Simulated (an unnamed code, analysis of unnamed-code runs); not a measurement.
# KAuF4 (I4/mcm): V_F, q = 0, part 2 of 2

How does the lattice of KAuF4 (I4/mcm) respond to V_F at charge 0, and which states lie at the filling edge? The model is a cell of 48 host atoms with 1 F taken out.

unnamed code; plane-wave PAW DFT, LDA; relaxation and single points of a defect supercell.

So far: The structure; Relaxation, LDA.

## (3) Single point

Level of this step: plane-wave PAW DFT, LDA; single point of a neutral defect supercell on the structure relaxed with LDA (unnamed code).

This run also reports how far each state near the gap is spread, and the spin density at the nuclei.

Contents of q0_M1.point/input.yaml:

```yaml
crystal:
  checkpoint: "../q0_M1.relax_smeared.run"
  host: checkpoint
basis:
  ecutwfc: 420
  xc_grid: 2
hamiltonian:
  xc: lda
kpoints:
  mp_grid: { grid: [1, 1, 1] }
magnetization:
  spin_polarized: true
  initial_magnetization: 1
  spin_locking: { lock_magnetization: hard }
scf:
  occupations: { method: fermi_dirac, width: 0.01 }
  max_iter: 100
output:
  forces: true
  eigenvalues: true
  charged_corrections:
    epsilon: [2.29, 2.29, 2.43]
    static_epsilon: [4.58, 4.58, 4.68]
    defect_position: [0.417098, 0.25, 0.3799]
  eigenstates: { localisation: true }
  populations: true
  efg: {}
  band_densities: [{ bands: [v1, v1] }, { bands: [c1, c1] }]
  write_density: true
  write_potential: true
  volumetric_format: npy
  elf: true
checkpoint:
  write: "../q0_M1.point.run"
  compress: false
  write_wavefunctions: false
  write_every: 100000
```

Command:

```sh
dft run input.yaml --threads 4 --pin off --max-ram 7536MiB --backend cpu --events-out ev --progress --plain --runs-dir out
```

Numbers of over 12 decimals in the logs are rounded to 6 here.

Log:

```text
[...]
crystal.checkpoint: the structure is that of <dir>, a `relax` run, at its step 7: its result, under lda at a charge of 0 e; 47 atoms read, 2 with a starting moment; this run starts in the magnetic order that was found there; [...]
Au: output.efg is read without spin–orbit coupling, which moves field gradients at and beside such atoms by some per cent and up to a factor of two; PAW files take it under magnetization.noncollinear and magnetization.spin_orbit
[...]
Crystal: 47 atoms, lattice volume = 748.004 Å³
Basis set: ecut = 420 eV, 14613 PW (Γ), exchange–correlation on 120×120×150 points (8 copies of the dense FFT grid, shifted against one another)
Bands: 268, of which v1, the nominal top of the filled ones, is band 221 counted from 1 (220 counted from 0)
Symmetry: 1 space group operations
[...]
k-points: 1
[...]
Starting moments: Σ|m| = 1 μB on 2 of 47 sites
[...]
SCF iter   1: F=—  HF=-139529.319823 eV  |F-HF|=—  |Δ(HF+E_count)|=         —  Δρ=6.52e-2 (↑6.22e-2 ↓6.52e-2)  dr2=1.09e2  dr2_m=5.56e-1  M=1.000 μB ∫|m|=1.125 μB  β_m=0.30  ethr=3.10e-3  ⟨swp⟩=7.0  Hψ=2170  notcnv=0  defer=34
[...]
SCF iter  15: F=-139490.956520 eV  HF=-139490.956520 eV  |F-HF|=4.77e-8  |Δ(HF+E_count)|=   2.04e-9  Δρ=2.05e-6 (↑1.67e-6 ↓2.05e-6)  dr2=7.41e-8  dr2_m=8.90e-10  M=1.000 μB ∫|m|=1.050 μB  ethr=2.27e-11  ⟨swp⟩=19.0  Hψ=4593  notcnv=0
SCF 1 converged in 15 iterations: F = -139490.956520 eV  dr2 = 7.41e-8
[...]
SCF converged after 15 iterations
[...]
Magnetization: 1.0000 μB (221.0000 up, 220.0000 down)
Absolute magnetization: 1.0456 μB (∫|ρ↑−ρ↓|, with the PAW one-centre terms)
[...]
Per-site moments (μB) at R_I (Å): [(0.000764241, 1.040422), (0.000209688, 1.046500), (0.000414719, 1.055699), [... 44 left out ...]
Free energy (F): -139490.956520 eV
[...]
Internal energy: -139490.956520 eV  (E = F + TS)
E sigma→0 (E₀):  -139490.956520 eV
Fermi energy:    4.628143 (↑ 5.019631, ↓ 4.381550) eV
[...]
--- Forces (eV/Å), atoms counted from 1 ---
  atom   1  K     -0.00146446     0.00192322     0.00012028
  atom   2  K     -0.00042235     0.00005332     0.00035502
  atom   3  K     -0.00000960    -0.00162833     0.00008210
  [... 4 atoms left out ...]
  atom   8  K     -0.00126138    -0.00014150     0.00032898
  atom   9  Au     0.00190885     0.00188494     0.00299489
  [... 5 atoms left out ...]
  atom  15  Au     0.00087017     0.00111763     0.00327126
  [... 5 atoms left out ...]
  atom  21  F     -0.00302421    -0.00332924    -0.00495774
  [... 7 atoms left out ...]
  atom  29  F     -0.00001304    -0.00009430    -0.00066313
  atom  30  F     -0.00349078     0.00288337    -0.00339230
  [... 1 atom left out ...]
  atom  32  F     -0.00054936    -0.00054745    -0.00089441
  [... 12 atoms left out ...]
  atom  45  F     -0.00056173     0.00025841    -0.00045392
  atom  46  F      0.00290943    -0.00353899    -0.00299307
  [... 1 atom left out ...]
  max |Σ_I F_I| component: 1.64e-4 eV/Å
--- PAW observables at the nuclei: V_zz in 10²¹ V/m², potentials from the cell's mean, atoms counted from 1 ---
  [... 4 lines on atoms farther from the defect left out ...]
  atom   3  K  V_zz =    +1.875420   η = 0.0728   by run symmetry: allowed
            electrostatic potential = -2066.753099 V   contact ρ = 34516.180103 e/Å³   contact ρ_s (e/Å³): all electrons +0.028525, valence +0.028240
  [... 8 lines on atoms farther from the defect left out ...]
  atom   8  K  V_zz =    +1.870176   η = 0.0697   by run symmetry: allowed
[...]
atom   9  Au V_zz =   +16.822164   η = 0.8125   by run symmetry: allowed
[...]
atom  15  Au V_zz =   -28.807684   η = 0.0799   by run symmetry: allowed
[...]
atom  21  F  V_zz =   +18.101867   η = 0.0248   by run symmetry: allowed
[...]
atom  29  F  V_zz =   +21.606156   η = 0.0214   by run symmetry: allowed
[...]
atom  30  F  V_zz =   +21.664822   η = 0.0461   by run symmetry: allowed
[...]
atom  32  F  V_zz =   +17.726883   η = 0.0798   by run symmetry: allowed
[...]
atom  45  F  V_zz =   +21.601723   η = 0.0215   by run symmetry: allowed
[...]
atom  46  F  V_zz =   +21.666261   η = 0.0462   by run symmetry: allowed
[...]
--- Band table (eV) ---
[...]
--- Löwdin populations: 47 sites ---
  site symbol       q [e]    m [muB]
     0      K      8.1706     0.0010
     1      K      8.1707     0.0002
     2      K      8.1673     0.0062
  [... 4 atoms left out ...]
     7      K      8.1673     0.0062
     8     Au     17.9186     0.5632
  [... 5 atoms left out ...]
    14     Au     17.4795     0.0020
  [... 5 atoms left out ...]
    20      F      7.5710     0.0533
  [... 7 atoms left out ...]
    28      F      7.5272     0.0057
    29      F      7.5318     0.0000
  [... 1 atom left out ...]
    31      F      7.5704     0.0514
  [... 12 atoms left out ...]
    44      F      7.5271     0.0058
    45      F      7.5318     0.0000
  [... 1 atom left out ...]
  spilling = 0.004328 (of n_electrons = 441.000000)
--- Band densities, each state counted as filled ---
  window                                       electrons  max residual (eV)  cut levels
  bands: [v1, v1]                    1.000000 + 1.000000             3.1e-4           0
  bands: [c1, c1]                    1.000000 + 1.000000             1.2e-4           0
```

Wall time 27 s (4 threads of Arm Neoverse V1, shared host); peak memory 1.4 GiB.

The column dr2 measures how far the density is from self-consistency, as an energy; F and HF (Harris–Foulkes) agree once it is small.

From eigenstates.tsv, first k-point; energies on the run's zero. The participation number counts the atoms that a state is spread over, of 47; bands count from 0.

```csv
spin,band,energy (eV),occupation,participation,largest share on,share
down,214,3.229,1.00,7.3,Au10,0.28
down,215,3.326,1.00,11.0,Au12,0.18
down,216,3.338,1.00,10.9,Au15,0.19
down,217,3.568,1.00,4.4,Au9,0.42
down,218,3.629,1.00,2.5,Au9,0.57
down,219,3.804,1.00,3.7,Au9,0.45
down,220,4.959,0.00,2.6,Au9,0.57
down,221,5.743,0.00,13.2,Au13,0.15
down,222,5.806,0.00,8.5,Au10,0.22
down,223,5.905,0.00,12.7,Au16,0.16
down,224,5.964,0.00,4.7,Au11,0.41
up,215,3.325,1.00,11.1,Au12,0.18
up,216,3.338,1.00,11.0,Au15,0.19
up,217,3.416,1.00,6.0,Au9,0.34
up,218,3.514,1.00,2.5,Au9,0.55
up,219,3.645,1.00,3.9,Au9,0.42
up,220,4.298,1.00,2.9,Au9,0.55
up,221,5.742,0.00,13.2,Au13,0.15
up,222,5.803,0.00,8.7,Au10,0.21
up,223,5.904,0.00,12.7,Au16,0.16
up,224,5.961,0.00,4.7,Au11,0.40
up,225,6.039,0.00,11.9,Au14,0.19
```

Under LDA at the zone centre alone, the highest filled state is spin up, spread over 3 of 47 atoms, and the lowest empty one, 0.66 eV above it, is spin down, spread over 3 of 47 atoms.

Valence electrons by atom (Löwdin), nearest atoms first, with the excess over far atoms of the same element, which can also hold differences between inequivalent host sites (the log counts sites from 0):

```csv
atom,distance from the centre (Å),electrons,excess
Au9,1.91,17.919,0.433
F32,2.54,7.570,0.046
K8,2.68,8.167,-0.003
K3,2.70,8.167,-0.003
F21,2.81,7.571,0.047
F30,2.99,7.532,0.008
F46,3.00,7.532,0.008
F45,3.00,7.527,0.003
```

The largest moments in the atoms' spheres: Au9 0.34, F17 0.23, F21 0.04, F32 0.04, F45 0.01, F29 0.01 μB.

Contact couplings A = (2/3) μ0 ge μB gN μN ρs / (2S h), for each element's most abundant magnetic isotope:

```csv
atom,isotope,distance from the centre (Å),contact spin density (e/Å³),A (MHz)
Au9,197Au,1.91,34.5,397.7
F17,19F,3.98,0.608,378.9
F45,19F,3.00,0.0653,40.7
F29,19F,3.02,0.0642,40.0
F21,19F,2.81,0.0503,31.4
F32,19F,2.54,0.0342,21.3
F26,19F,6.87,0.0125,7.8
F37,19F,4.05,0.0100,6.2
F41,19F,4.04,0.00971,6.1
F22,19F,7.42,0.00700,4.4
```

Spin density in the ac plane at fractional y = 0.250, through the centre, with atoms of Au and F within 0.45 Å of it.

Values in units of 1e-1 e/Å³, 13 rows by 16 columns, each cell a mean:
```
0.0 0.0 0.0 0.0 0.0 0.0 0.0 0.0 0.0 0.0 0.0 0.0 0.0 0.0 0.0 0.0
0.0 0.0 0.0 0.0 0.0 0.0 0.0 0.0 0.0 0.0 0.0 0.0 0.0 0.0 0.0 0.0
0.0 0.0 0.0 0.0 0.0 0.0 0.0 0.0 0.0 0.0 0.0 0.0 0.0 0.0 0.0 0.0
0.2 0.1 0.0 0.0 0.0 0.0 0.0 0.0 0.0 0.0 0.0 0.0 0.0 0.0 0.0 0.1
2.6 3.1 0.5 0.0 0.0 0.1 0.4 0.4 0.1 0.0 0.0 0.0 0.0 0.0 0.0 0.3
0.3 2.0 0.6 1.4 0.9 0.6 0.4 0.2 0.1 0.0 0.0 0.0 0.0 0.0 0.0 0.0
0.0 0.0 0.5 3.3 2.9 1.5 0.3 0.1 0.0 0.0 0.0 0.0 0.0 0.0 0.0 0.0
0.1 0.7 0.2 0.6 1.1 1.7 0.6 0.1 0.0 0.0 0.0 0.0 0.0 0.0 0.0 0.0
0.3 0.5 0.0 0.0 0.1 0.2 0.1 0.0 0.0 0.0 0.0 0.0 0.0 0.0 0.0 0.0
0.0 0.0 0.0 0.0 0.0 0.0 0.0 0.0 0.0 0.0 0.0 0.0 0.0 0.0 0.0 0.0
0.0 0.0 0.0 0.0 0.0 0.0 0.0 0.0 0.0 0.0 0.0 0.0 0.0 0.0 0.0 0.0
0.0 0.0 0.0 0.0 0.0 0.0 0.0 0.0 0.0 0.0 0.0 0.0 0.0 0.0 0.0 0.0
0.0 0.0 0.0 0.0 0.0 0.0 0.0 0.0 0.0 0.0 0.0 0.0 0.0 0.0 0.0 0.0
```
Columns run along a (8.2 Å), rows up along c (11.1 Å). Atoms in or near the plane, at fractional coordinates: Au at (0.25, 0.50), Au at (0.75, 0.00), Au at (0.25, 0.00), Au at (0.75, 0.50), F at (0.06, 0.62), F at (0.58, 0.13), F at (0.07, 0.38), F at (0.58, 0.88), F at (0.91, 0.88), F at (0.43, 0.61), F at (0.92, 0.12).

ELF in the ac plane at fractional y = 0.250, through the centre, with atoms of Au and F within 0.45 Å of it. It is the smooth field of the valence electrons, not physical close to the nuclei.

Ten even steps from '0' (0.00) to '9' (0.82), each cell a mean:
```
10356776530133336864333
61134554311698843534789
82001111003896872128779
61000000002699982038999
20000000000257741015775
00000000000001100000110
35531000232100000000000
89983002788630000000015
97893004999961000000028
98862323877971123332117
67534653479830356775312
01147886323202467876410
22235876421003567876410
88852564331002345554203
97784233331000111111016
99995111210000000000016
58873000000000000000002
01210000000000000000000
00000000000135530002442
41000000001589972027998
82000000002897883028879
82023333201798862326889
30246776520366434743567
00356886531001267876210
```
Columns run along a (8.2 Å), rows up along c (11.1 Å). Atoms in or near the plane, at fractional coordinates: Au at (0.25, 0.50), Au at (0.75, 0.00), Au at (0.25, 0.00), Au at (0.75, 0.50), F at (0.06, 0.62), F at (0.58, 0.13), F at (0.07, 0.38), F at (0.58, 0.88), F at (0.91, 0.88), F at (0.43, 0.61), F at (0.92, 0.12).

Valence density in the ac plane at fractional y = 0.250, through the centre, with atoms of Au and F within 0.45 Å of it. It is the smooth field of the valence electrons, not physical close to the nuclei.

Ten even steps from '_' (0 e/Å³) to '@' (13 e/Å³), each cell a mean:
```
________--****--______________..==##==..______
__________....__________..--..__......__..::..
________________________==%%++..______..++%%--
________________________..--::__________::--..
______________________________________________
______________________________________________
______________________________________________
__....________________________________________
--##++..________..==++..______________________
::++--..________..**##::______________________
________..----..__....________..--==--..______
______..==%%%%==______________::##@@##::______
______..--####--______________::++##++::______
__....__..::::__________________..::..________
::##**::______________________________________
..====..______________________________________
______________________________________________
______________________________________________
______________________________________________
__________________________....__________....__
________________________--%%++..______..==##--
________________________::++--..______..--++--
________::====::______________..--==--..______
______..==@@@@++..____________::##@@##::______
```
Columns run along a (8.2 Å), rows up along c (11.1 Å). Atoms in or near the plane, at fractional coordinates: Au at (0.25, 0.50), Au at (0.75, 0.00), Au at (0.25, 0.00), Au at (0.75, 0.50), F at (0.06, 0.62), F at (0.58, 0.13), F at (0.07, 0.38), F at (0.58, 0.88), F at (0.91, 0.88), F at (0.43, 0.61), F at (0.92, 0.12).

From the caveats of place-levels on the LDA run of this state at the zone centre alone, each cut to its opening words:

- charge 0 (1 μB): its only k-point is the zone centre, where a defect's energies can be off by tenths of an eV or more
- charge 0 (1 μB): its displacements don't fall off away from the defect: farther atoms stand 0.054 Å off the host's places
- charge 0 (1 μB): it set out from the moments of a save, which an earlier run chose
- charge 0 (1 μB): flagged: stability check not made

## (4) What came out

```
charge                                                                 : 0
total moment                                                           : 1.00 μB, locked in the input
energy gained in the first finished relaxation of this state as set up : 0.99 eV, from the randomly displaced start
largest displacement from the ideal sites                              : 0.18 Å
atoms nearest to the centre                                            : Au 1.91, F 2.54, K 2.68, K 2.70, F 2.81, F 2.99, F 3.00, F 3.00, F 3.02, Au 3.04 Å
highest filled state at the first k-point                              : spin up, spread over 3 of 47 atoms
lowest empty state at the first k-point                                : 0.66 eV above it, spin down, spread over 3 of 47 atoms
largest moment in an atom's sphere                                     : 0.34 μB on Au9
largest contact hyperfine coupling                                     : 398 MHz (197Au, Au9)
```

At charge 0 the cell relaxes by 0.99 eV from its start (a figure that depends in part on that start) in its first finished relaxation; after the last one (LDA) atoms stand up to 0.18 Å from the ideal sites; at the first k-point the highest filled state is spread over 3 of 47 atoms and the lowest empty one lies 0.66 eV above it. place-levels (LDA) holds charge 0 at 1 μB. The energy fell by 0.991 eV from the randomly displaced start; against the sites as typed, F17 ends farthest off, by 0.18 Å, once the mean shift is taken out. Keep in mind: sampling at the zone centre alone can move energies of charged and open-shell states by tenths of an eV or more in cells of this size; the images are only 8.2 Å apart; LDA makes the gap too small and tends to spread out bound carriers; spin–orbit coupling, which can matter with heavy atoms, is left out.

[Logs are printed without paths, hosts, clocks, repeated set-up lines and the standing remarks that a program may print on its own settings, such as how far it seeks lower states.]

[Hosts, paths, dates, database ids (printed as entryN), source tags and the programs' standing remarks are cut or masked in the printed files.]

[A defect's name tells the site on which it was built; relaxed atoms can leave that site.]

[For some hosts the program warned that the k-mesh of the response run may be too coarse for force constants and the static dielectric constant; such warnings are not shown here.]
